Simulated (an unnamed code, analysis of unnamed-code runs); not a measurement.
# Charge-transition level of the Cr on the Ga site in GaP (PBE)

How near does this set-up come to the measured charge-transition level? Subject: Cr on the Ga site in GaP. Set-up: PBE, 64-site cell, measured lattice, 420 eV, k: the single point 1/4 1/4 1/4 then 2x2x2 shifted 0.5 0.5 0.5. The model is a cell of 64 host atoms with 1 Ga taken out and 1 Cr put in. The level is the Fermi energy at which two charge states have equal formation energy, after a correction for the images of the charge. The measured lattice removes the functional's error in the volume.

**The experiment.** (0/-1) level above the valence-band top: 1.125 eV at 4.2 K, by two-step excitation of photoluminescence (optical) (quoted in “Electronic structure of transition-atom impurities in GaP”, 1985, V. A. Singh and Alex Zunger, quoting earlier work (1982)). (+1/0) level above the valence-band top: 0.5 eV, by quenching data and EPR; photocapacitance (quoted in “Electronic structure of transition-atom impurities in GaP”, 1985, V. A. Singh and Alex Zunger, quoting earlier work (1978)). The calculation is set beside it at the end.

Program: the unnamed code. Level of theory: plane-wave PAW DFT, PBE; relaxation of all atoms of a defect supercell. Results are calculated unless marked as measured.

**1. Set-up**

The cell holds 64 atoms: 31 Ga, 32 P and 1 Cr. Its edges and angles: a = 10.901 Å, b = 10.901 Å, c = 10.901 Å, α = 90.0°, β = 90.0°, γ = 90.0°. It derives from GaP (space group F-43m). Nearest the centre at fractional (0.500, 0.500, 0.500): Cr57 at 0.00 Å, P16 at 2.36 Å, P38 at 2.36 Å, P23 at 2.36 Å, P61 at 2.36 Å, Ga34 at 3.85 Å, Ga19 at 3.85 Å, Ga12 at 3.85 Å. The cell carries charge +1.

The host's primitive cell comes from a first run (plane-wave PAW DFT, PBE; relaxation of the host's atoms at the measured cell): vectors of 3.854, 3.854 and 3.854 Å. That is 20.24 Å³ an atom. The supercell is built on it.

**2. Relaxation, charge +1**

Every later number rests on the structure around the defect, so the atoms are relaxed at the host's lattice first.

The input, relax0/input.yaml:

```yaml
relax:
  f_tol: 0.02
  max_steps: 80
  random_displacement: { amplitude: 0.05, seed: 570 }
crystal:
  lattice:
    - [10.901, 0.0, 0.0]
    - [0.0, 0.0, -10.901]
    - [0.0, 10.901, 0.0]
  atoms:
    - { symbol: Ga, position: [0.0, 0.0, 0.0] }
    - { symbol: Ga, position: [0.0, 0.25, 0.25] }
    - { symbol: Ga, position: [0.25, 0.0, 0.25] }
    - { symbol: Ga, position: [0.25, 0.25, 0.0] }
    - { symbol: P, position: [0.125, 0.125, 0.125] }
    - { symbol: P, position: [0.125, 0.375, 0.375] }
    - { symbol: P, position: [0.375, 0.125, 0.375] }
    - { symbol: P, position: [0.375, 0.375, 0.125] }
    - { symbol: Ga, position: [0.0, 0.0, 0.5] }
    - { symbol: Ga, position: [0.0, 0.25, 0.75] }
    - { symbol: Ga, position: [0.25, 0.0, 0.75] }
    - { symbol: Ga, position: [0.25, 0.25, 0.5] }
    - { symbol: P, position: [0.125, 0.125, 0.625] }
    - { symbol: P, position: [0.125, 0.375, 0.875] }
    - { symbol: P, position: [0.375, 0.125, 0.875] }
    - { symbol: P, position: [0.375, 0.375, 0.625] }
    - { symbol: Ga, position: [0.0, 0.5, 0.0] }
    - { symbol: Ga, position: [0.0, 0.75, 0.25] }
    - { symbol: Ga, position: [0.25, 0.5, 0.25] }
    - { symbol: Ga, position: [0.25, 0.75, 0.0] }
    - { symbol: P, position: [0.125, 0.625, 0.125] }
    - { symbol: P, position: [0.125, 0.875, 0.375] }
    - { symbol: P, position: [0.375, 0.625, 0.375] }
    - { symbol: P, position: [0.375, 0.875, 0.125] }
    - { symbol: Ga, position: [0.0, 0.5, 0.5] }
    - { symbol: Ga, position: [0.0, 0.75, 0.75] }
    - { symbol: Ga, position: [0.25, 0.5, 0.75] }
    - { symbol: Ga, position: [0.25, 0.75, 0.5] }
    - { symbol: P, position: [0.125, 0.625, 0.625] }
    - { symbol: P, position: [0.125, 0.875, 0.875] }
    - { symbol: P, position: [0.375, 0.625, 0.875] }
    - { symbol: P, position: [0.375, 0.875, 0.625] }
    - { symbol: Ga, position: [0.5, 0.0, 0.0] }
    - { symbol: Ga, position: [0.5, 0.25, 0.25] }
    - { symbol: Ga, position: [0.75, 0.0, 0.25] }
    - { symbol: Ga, position: [0.75, 0.25, 0.0] }
    - { symbol: P, position: [0.625, 0.125, 0.125] }
    - { symbol: P, position: [0.625, 0.375, 0.375] }
    - { symbol: P, position: [0.875, 0.125, 0.375] }
    - { symbol: P, position: [0.875, 0.375, 0.125] }
    - { symbol: Ga, position: [0.5, 0.0, 0.5] }
    - { symbol: Ga, position: [0.5, 0.25, 0.75] }
    - { symbol: Ga, position: [0.75, 0.0, 0.75] }
    - { symbol: Ga, position: [0.75, 0.25, 0.5] }
    - { symbol: P, position: [0.625, 0.125, 0.625] }
    - { symbol: P, position: [0.625, 0.375, 0.875] }
    - { symbol: P, position: [0.875, 0.125, 0.875] }
    - { symbol: P, position: [0.875, 0.375, 0.625] }
    - { symbol: Ga, position: [0.5, 0.5, 0.0] }
    - { symbol: Ga, position: [0.5, 0.75, 0.25] }
    - { symbol: Ga, position: [0.75, 0.5, 0.25] }
    - { symbol: Ga, position: [0.75, 0.75, 0.0] }
    - { symbol: P, position: [0.625, 0.625, 0.125] }
    - { symbol: P, position: [0.625, 0.875, 0.375] }
    - { symbol: P, position: [0.875, 0.625, 0.375] }
    - { symbol: P, position: [0.875, 0.875, 0.125] }
    - { symbol: Cr, position: [0.5, 0.5, 0.5], spin: 2.0 }
    - { symbol: Ga, position: [0.5, 0.75, 0.75] }
    - { symbol: Ga, position: [0.75, 0.5, 0.75] }
    - { symbol: Ga, position: [0.75, 0.75, 0.5] }
    - { symbol: P, position: [0.625, 0.625, 0.625] }
    - { symbol: P, position: [0.625, 0.875, 0.875] }
    - { symbol: P, position: [0.875, 0.625, 0.875] }
    - { symbol: P, position: [0.875, 0.875, 0.625] }
  host:
    repeats: [2, 2, 2]
    atoms:
      - { symbol: Ga, position: [0.0, 0.0, 0.0] }
      - { symbol: Ga, position: [0.0, 0.5, 0.5] }
      # ... 6 more atoms of the perfect host
total_charge: 1
basis:
  ecutwfc: 420
  xc_grid: 2
hamiltonian:
  xc: pbe
kpoints:
  mp_grid: { grid: [1, 1, 1], shift: [0.25, 0.25, 0.25] }
magnetization:
  spin_polarized: true
  initial_magnetization: 2
  spin_locking: { lock_magnetization: hard }
scf:
  occupations: { method: fermi_dirac, width: 0.01 }
  max_iter: 120
output:
  forces: true
  charged_corrections:
    epsilon: 10.37
    static_epsilon: 12.42
    defect_position: [0.5, 0.5, 0.5]
checkpoint:
  write: "../relax0.run"
  compress: false
  write_wavefunctions: true
  write_every: 100000
```

Command:

```sh
> dft run input.yaml --threads 32 --pin off --max-ram 84787MiB --backend cuda --events-out ev --progress --plain --runs-dir out --max-vram 78GiB
```

Numbers of over 12 decimals in the logs are rounded to 6 here.

The program printed:

```text
[... repeated set-up lines and file paths are left out, and long positions are rounded to six places ...]
Engine: dft, aarch64-unknown-linux-gnu
Pseudopotentials: kind: paw
Pseudopotential: Ga, paw, valence charge 13, recommended cutoff 420 eV (normal), Ga.paw
Pseudopotential: P, paw, valence charge 5, recommended cutoff 420 eV (normal), P.paw
Pseudopotential: Cr, paw, valence charge 14, recommended cutoff 420 eV (normal), Cr.paw
Functional definition: PBE
  parameter kappa = 0.804
  parameter beta = 0.066725
  exchange = pbe_x(kappa = kappa, mu = beta*pi^2/3)
  correlation = pbe_c(beta = beta)
device memory: the entry about to start is reckoned to put 7.9 GiB on a device that reports 168.2 GiB free (of which the cap on the GPU budget leaves the run 78.0 GiB)
GPU FFT provider: cuFFT
GPU libraries: cuBLAS 13.8.1, cuFFT 12.4.0, cuSOLVER 12.3.2
GPU matrix products: emulated (plane waves: as basis.precision tells), large ones in fixed point in workspaces of 1.00 GiB
Crystal: 64 atoms, lattice volume = 1295.385 Å³
Basis set: ecut = 420 eV, 25341 PW (Γ), exchange–correlation on 150×150×150 points (8 copies of the dense FFT grid, shifted against one another)
Bands: 353, of which v1, the nominal top of the filled ones, is band 288 counted from 1 (287 counted from 0)
Symmetry: 1 space group operations
k-points: 1
Non-local potential: Ga, projectors of the file, l = 0: 2, l = 1: 2, l = 2: 3, l = 3: 1
Non-local potential: P, projectors of the file, l = 0: 2, l = 1: 2, l = 2: 2
Non-local potential: Cr, projectors of the file, l = 0: 3, l = 1: 2, l = 2: 3, l = 3: 1
PAW form: soft (Blöchl's): semilocal exchange-correlation on the pseudo side does not see the compensation charge
PAW one-centre angular grid: Ga, 590 points (default); XC on 64 Gauss nodes
PAW one-centre angular grid: P, 110 points (default); XC on 64 Gauss nodes
PAW one-centre angular grid: Cr, 590 points (default); XC on 64 Gauss nodes
Initial density: superposition of atomic densities (chi_scale 0.1, normalization cell)
Starting moments: Σ|m| = 2 μB on 1 of 64 sites
Initial wavefunctions: pseudopotential atomic-orbital guess
GPU buffer pool allocated for 421875 grid points (all kernels)
GPU transforms: local potential and band sums: pruned to the plane-wave sphere, on 75×75×75
Functional: x = pbe(κ = 0.804, μ = 0.219515), c = pbe(β = 0.066725)
SCF iter   1: F=—  HF=-144873.323494 eV  |Δ(HF+E_count)|=         —  Δρ=2.63e-2 (↑2.63e-2 ↓2.63e-2)  dr2=3.98e1  dr2_m=1.07e-1  M=2.000 μB ∫|m|=2.447 μB  Hψ=2869
preconditioner: auto → Resta (q_TF=auto, 2.384 Å⁻¹)  ε∞=4.4  [insulator: Δε(μ)=0.931 eV  Ē_g=13.308 eV  σ=0.010 eV  W_gap=1.00  n_scr=304 (ndim 8)  ℏωp=24.6 eV  f_vac=0.000  D(μ)=0.00/eV (n_scr^D=0)  ε∞_Penn≈4.4]
spin=Collinear: Resta preconditioning applied to the charge; magnetization (m = ρ↑ − ρ↓) channel mixes plain (no charge-response kernel on spin).
SCF iter   2: F=—  HF=-144868.199435 eV  |Δ(HF+E_count)|=    5.12e0  Δρ=1.72e-2 (↑1.71e-2 ↓1.72e-2)  dr2=1.40e1  dr2_m=1.59e-1  M=2.000 μB ∫|m|=2.523 μB  Hψ=1416
SCF iter   3: F=—  HF=-144865.485615 eV  |Δ(HF+E_count)|=    2.71e0  Δρ=8.14e-3 (↑7.62e-3 ↓8.14e-3)  dr2=2.98e0  dr2_m=1.53e-2  M=2.000 μB ∫|m|=2.649 μB  Hψ=1357
SCF iter   4: F=—  HF=-144865.185813 eV  |Δ(HF+E_count)|=   3.00e-1  Δρ=2.84e-3 (↑2.84e-3 ↓1.99e-3)  dr2=3.09e-1  dr2_m=1.25e-2  M=2.000 μB ∫|m|=2.826 μB  Hψ=1305
SCF iter   5: F=—  HF=-144865.263097 eV  |Δ(HF+E_count)|=   7.73e-2  Δρ=1.03e-3 (↑7.97e-4 ↓1.03e-3)  dr2=4.70e-2  dr2_m=1.73e-3  M=2.000 μB ∫|m|=2.925 μB  Hψ=1422
SCF iter   6: F=—  HF=-144865.275035 eV  |Δ(HF+E_count)|=         —  Δρ=9.11e-4 (↑8.76e-4 ↓9.11e-4)  dr2=6.21e-3  dr2_m=7.87e-3  M=2.000 μB ∫|m|=3.067 μB  Hψ=1296
SCF iter   7: F=—  HF=-144865.281597 eV  |Δ(HF+E_count)|=   6.56e-3  Δρ=5.49e-4 (↑5.49e-4 ↓4.77e-4)  dr2=1.81e-3  dr2_m=2.51e-3  M=2.000 μB ∫|m|=3.107 μB  Hψ=1292
SCF iter   8: F=—  HF=-144865.284432 eV  |Δ(HF+E_count)|=   2.84e-3  Δρ=3.17e-5 (↑2.13e-5 ↓3.17e-5)  dr2=3.31e-5  dr2_m=2.33e-6  M=2.000 μB ∫|m|=3.151 μB  Hψ=1296
SCF iter   9: F=—  HF=-144865.284465 eV  |Δ(HF+E_count)|=   3.27e-5  Δρ=2.16e-5 (↑2.16e-5 ↓9.87e-6)  dr2=1.27e-5  dr2_m=1.25e-6  M=2.000 μB ∫|m|=3.154 μB  Hψ=1422
SCF iter  10: F=—  HF=-144865.284463 eV  |Δ(HF+E_count)|=   1.61e-6  Δρ=1.29e-5 (↑1.29e-5 ↓3.60e-6)  dr2=4.06e-6  dr2_m=4.18e-7  M=2.000 μB ∫|m|=3.155 μB  Hψ=1274
SCF iter  11: F=-144865.284464 eV  HF=-144865.284464 eV  |Δ(HF+E_count)|=   5.97e-7  Δρ=1.88e-6 (↑1.88e-6 ↓1.70e-6)  dr2=3.48e-7  dr2_m=3.75e-9  M=2.000 μB ∫|m|=3.155 μB  Hψ=2126
SCF 1 converged in 11 iterations: F = -144865.284464 eV  dr2 = 3.48e-7
  greatest PAW one-centre occupation: 1.000 electrons in one spin orbital (limit 2), on the Cr atom at site 56 (counted from 0), in its partial waves of l = 0
relax step   1: F+E_penalty+E_count = -144865.28446361 eV  Δ(F+E_penalty+E_count) = +0.000e0 eV  max|allowed force component| = 1.014e0 eV/Å  Δτ_max = 0.0000 Å  (11 SCF iters, dr2 threshold 1.00e-5 eV, accepted)
[... the SCF cycles and remarks between the steps are left out from here to the last step ...]
relax step   2: F+E_penalty+E_count = -144866.10542863 eV  Δ(F+E_penalty+E_count) = -8.210e-1 eV  max|allowed force component| = 3.545e-1 eV/Å  Δτ_max = 0.0703 Å  (6 SCF iters, dr2 threshold 6.42e-5 eV, accepted)
relax step   3: F+E_penalty+E_count = -144866.18157359 eV  Δ(F+E_penalty+E_count) = -7.614e-2 eV  max|allowed force component| = 2.227e-1 eV/Å  Δτ_max = 0.1101 Å  (7 SCF iters, dr2 threshold 7.85e-6 eV, accepted)
relax step   4: F+E_penalty+E_count = -144866.21084734 eV  Δ(F+E_penalty+E_count) = -2.927e-2 eV  max|allowed force component| = 3.379e-2 eV/Å  Δτ_max = 0.0766 Å  (7 SCF iters, dr2 threshold 6.06e-6 eV, accepted)
relax step   5: F+E_penalty+E_count = -144866.19571226 eV  Δ(F+E_penalty+E_count) = +1.514e-2 eV  max|allowed force component| = 1.385e-1 eV/Å  Δτ_max = 0.0689 Å  (9 SCF iters, rejected (line search))
SCF iter   1: F=—  HF=-144866.204412 eV  |Δ(HF+E_count)|=         —  Δρ=1.51e-3 (↑1.51e-3 ↓1.15e-3)  dr2=3.71e-2  dr2_m=1.04e-2  M=2.000 μB ∫|m|=2.909 μB  Hψ=2216
SCF iter   2: F=—  HF=-144866.209651 eV  |Δ(HF+E_count)|=   5.24e-3  Δρ=6.05e-4 (↑6.05e-4 ↓4.95e-4)  dr2=4.92e-3  dr2_m=1.83e-3  M=2.000 μB ∫|m|=2.914 μB  Hψ=1423
SCF iter   3: F=—  HF=-144866.211900 eV  |Δ(HF+E_count)|=   2.25e-3  Δρ=1.25e-4 (↑1.25e-4 ↓9.91e-5)  dr2=3.16e-4  dr2_m=4.80e-5  M=2.000 μB ∫|m|=2.911 μB  Hψ=1368
SCF iter   4: F=—  HF=-144866.211983 eV  |Δ(HF+E_count)|=   8.28e-5  Δρ=4.89e-5 (↑4.89e-5 ↓3.65e-5)  dr2=5.70e-5  dr2_m=4.06e-6  M=2.000 μB ∫|m|=2.913 μB  Hψ=1340
SCF iter   5: F=—  HF=-144866.212000 eV  |Δ(HF+E_count)|=   1.67e-5  Δρ=1.42e-5 (↑1.42e-5 ↓1.39e-5)  dr2=4.94e-6  dr2_m=9.45e-7  M=2.000 μB ∫|m|=2.912 μB  Hψ=1330
SCF iter   6: F=—  HF=-144866.212006 eV  |Δ(HF+E_count)|=   6.66e-6  Δρ=3.53e-6 (↑3.32e-6 ↓3.53e-6)  dr2=5.66e-7  dr2_m=5.43e-8  M=2.000 μB ∫|m|=2.911 μB  Hψ=1421
SCF iter   7: F=—  HF=-144866.212007 eV  |Δ(HF+E_count)|=   4.88e-7  Δρ=1.36e-6 (↑1.36e-6 ↓1.19e-6)  dr2=8.08e-8  dr2_m=3.84e-9  M=2.000 μB ∫|m|=2.911 μB  Hψ=1283
SCF iter   8: F=-144866.212007 eV  HF=-144866.212007 eV  |Δ(HF+E_count)|=   1.25e-8  Δρ=7.73e-7 (↑7.73e-7 ↓5.84e-7)  dr2=1.95e-8  dr2_m=5.45e-10  M=2.000 μB ∫|m|=2.911 μB  Hψ=2575
SCF 6 converged in 8 iterations: F = -144866.212007 eV  dr2 = 1.95e-8
relax step   6: F+E_penalty+E_count = -144866.21200694 eV  Δ(F+E_penalty+E_count) = -1.160e-3 eV  max|allowed force component| = 8.945e-3 eV/Å  Δτ_max = 0.0069 Å  (8 SCF iters, accepted)
NSCF: frozen V_eff on 1 k-points
the band table was solved once a step of the walk had ended and its energy, with any forces and stress, was formed, with the checks that follow a solve (3087 applications of the Hamiltonian). They found nothing against the state; [...]
SCF converged after 8 iterations
Stability checked in part: among states of this total moment the steps that led to this state did not find it unstable. No probe was made; neither looks for a lower state of another moment (fixed_total_moment; see scf.lower_state_search)
Magnetization: 2.0000 μB (289.0000 up, 287.0000 down)
Absolute magnetization: 2.9094 μB (∫|ρ↑−ρ↓|, with the PAW one-centre terms)
Spin contamination: 0.1559 ħ² per cell (⟨S²⟩ above its minimum at these occupations)
Per-site moments (μB) at R_I (Å): [(-0.00059834, 0.971611), (3.529612919500372e-5, 0.972398), (3.5861290930439076e-5, 0.972423), [... 6 left out ...]
Free energy (F): -144866.212007 eV
Harris-Foulkes:  -144866.212007 eV  (|F-HF|=2.53e-8)
Internal energy: -144866.212007 eV  (E = F + TS)
E sigma→0 (E₀):  -144866.212007 eV
Fermi energy:    7.157472 (↑ 7.153933, ↓ 7.399376) eV
--- Per-component energies (eV) ---
  E_band       = -2106.165438
  E_kinetic    = 6171.456481
  E_local      = -70313.338508  (includes V_loc(G=0)·N_el)
  E_nonlocal   = 14336.484472
  E_hartree    = 32424.682981
  E_xc         = -4242.524669
  E_vxc        = -3911.936077  (∫ρ·V_xc dr)
  E_paw        = -81075.262248  (= ΣΔE_a)
  E_vpaw       = -13238.203994  (= ΣTr[D̂ρ^β])
  E_aug_tail   = -0.002855  (compensation charges beyond the density's cutoff)
  E_ewald      = -42167.707662
  E_smearing   = -0.000000  (= −TS)
  E_closure    = -0.000000  (closes the sum)
  E_deformation_potential = 13.487362  (in the stress; not in F)
  Σ components = -144866.212007   (vs F -144866.212007, Δ=0.00e0)
--- Forces (eV/Å), atoms counted from 1 ---
  atom   1  Ga    -0.00291008    -0.00081437     0.00283038
  atom   2  Ga    -0.00417482    -0.00212945     0.00370494
  [... 4 atoms left out ...]
  [... 58 more lines of this table ...]
  max |Σ_I F_I| component: 4.99e-5 eV/Å
--- Charged-cell corrections in eV (Makov–Payne, q = +1.000 e, ε = 12.420) ---
  F (periodic)     = -144866.212007  (uncorrected; the corrections below are reported, never added to it)
  E_corr1          = +0.150882  (monopole, q²α_M/2εL)
  F Makov-Payne    = -144866.061124  (F + E_corr1; no measured alignment; for a localised charge, not one spread in a band: unchecked)
  no potential alignment in this run, which stands beside a crystal: run the host's input off dft write-host-input, and read the two finished runs by dft place-levels (neither reads a slab, a wire or a sheet, whose cell leaves a vacuum)
--- Band table (eV) ---
  k-point 0 ↑: bands = ["-65.4987", "-36.9400", "-36.8282", "-36.8280", "-7.5415", "-7.5414", "-7.5410", "-7.5351", "-7.5324", "-7.5324", [... rest cut ...]
  k-point 0 ↓: bands = ["-63.3589", "-34.8028", "-34.7431", "-34.7426", "-7.5408", "-7.5407", "-7.5398", "-7.5337", "-7.5317", "-7.5317", [... rest cut ...]
--- Relaxed structure (6 steps of the walk, 5 accepted, 0 SCFs on fresh bases) ---
  F+E_penalty+E_count = -144866.21200694 eV   max|allowed force component| = 8.945e-3 eV/Å
  atoms:
    - { symbol: Ga, position: [0.000456, 0.000373, 0.000288] }
    - { symbol: Ga, position: [0.000813, 0.250388, 0.250281] }
    [... 4 atoms left out ...]
  [... 58 more lines of this table ...]
```

Elapsed: 10 s, on 1 × NVIDIA GB200 with 32 threads of Arm Neoverse V2, shared host; peak memory 2 GiB; 32 s of CPU time.

Relaxation path:

| step | energy less that of the first step (eV) | largest force component (eV/Å) |
| --- | --- | --- |
| 1 | 0.0000 | 1.0137 |
| 2 | -0.8210 | 0.3545 |
| 3 | -0.8971 | 0.2227 |
| 4 | -0.9264 | 0.0338 |
| 5 | -0.9112 | 0.1385 |
| 6 | -0.9275 | 0.0089 |

Relaxation step 5 was tried and not accepted.

The atoms that moved most (Å, from the sites as typed, ahead of the random displacement, the mean shift of all atoms taken out):

| atom | dx | dy | dz | length |
| --- | --- | --- | --- | --- |
| P61 | -0.076 | -0.075 | 0.076 | 0.131 |
| Cr57 | -0.035 | -0.034 | 0.035 | 0.060 |
| P38 | -0.017 | 0.037 | -0.036 | 0.054 |
| P16 | 0.037 | -0.016 | -0.036 | 0.054 |
| P23 | 0.036 | 0.036 | 0.017 | 0.054 |
| Ga42 | 0.029 | 0.011 | 0.004 | 0.031 |
| Ga44 | 0.010 | 0.028 | 0.003 | 0.030 |
| Ga50 | 0.028 | -0.003 | -0.010 | 0.030 |

Neighbours of Cr57 at the end:

| atom | distance (Å) |
| --- | --- |
| P61 | 2.289 |
| P16 | 2.289 |
| P23 | 2.289 |
| P38 | 2.290 |
| Ga12 | 3.806 |
| Ga19 | 3.806 |
| Ga34 | 3.806 |
| Ga27 | 3.863 |
| Ga50 | 3.864 |
| Ga28 | 3.864 |
| Ga44 | 3.864 |
| Ga51 | 3.864 |
| Ga42 | 3.865 |
| Ga59 | 3.888 |
| Ga60 | 3.888 |
| Ga58 | 3.889 |

Read from the output:

* free energy: -144866.2120 eV
* total moment: 2 μB
* integral of the absolute spin density: 2.909 μB
* spin contamination: 0.1559

The series, run alike:

| run | outcome | energy less the first (eV) | moment (μB) | time |
| --- | --- | --- | --- | --- |
| relaxation, charge +1 | converged | 0.0000 | 2.00 | 10 s |
| relaxation, charge 0 | converged | 7.4645 | 3.00 | 11 s |

The relaxation ends 14 meV an atom lower than the displaced start, with a largest force component of 0.0089 eV/Å.

(Part 1 of 2 ends here.)

[Logs are printed without paths, hosts, clocks, repeated set-up lines and the standing remarks that a program may print on its own settings, such as how far it seeks lower states.]

[Hosts, paths, dates, database ids (printed as entryN), source tags and the programs' standing remarks are cut or masked in the printed files.]

[For some hosts the program warned that the k-mesh of the response run may be too coarse for force constants and the static dielectric constant; such warnings are not shown here.]
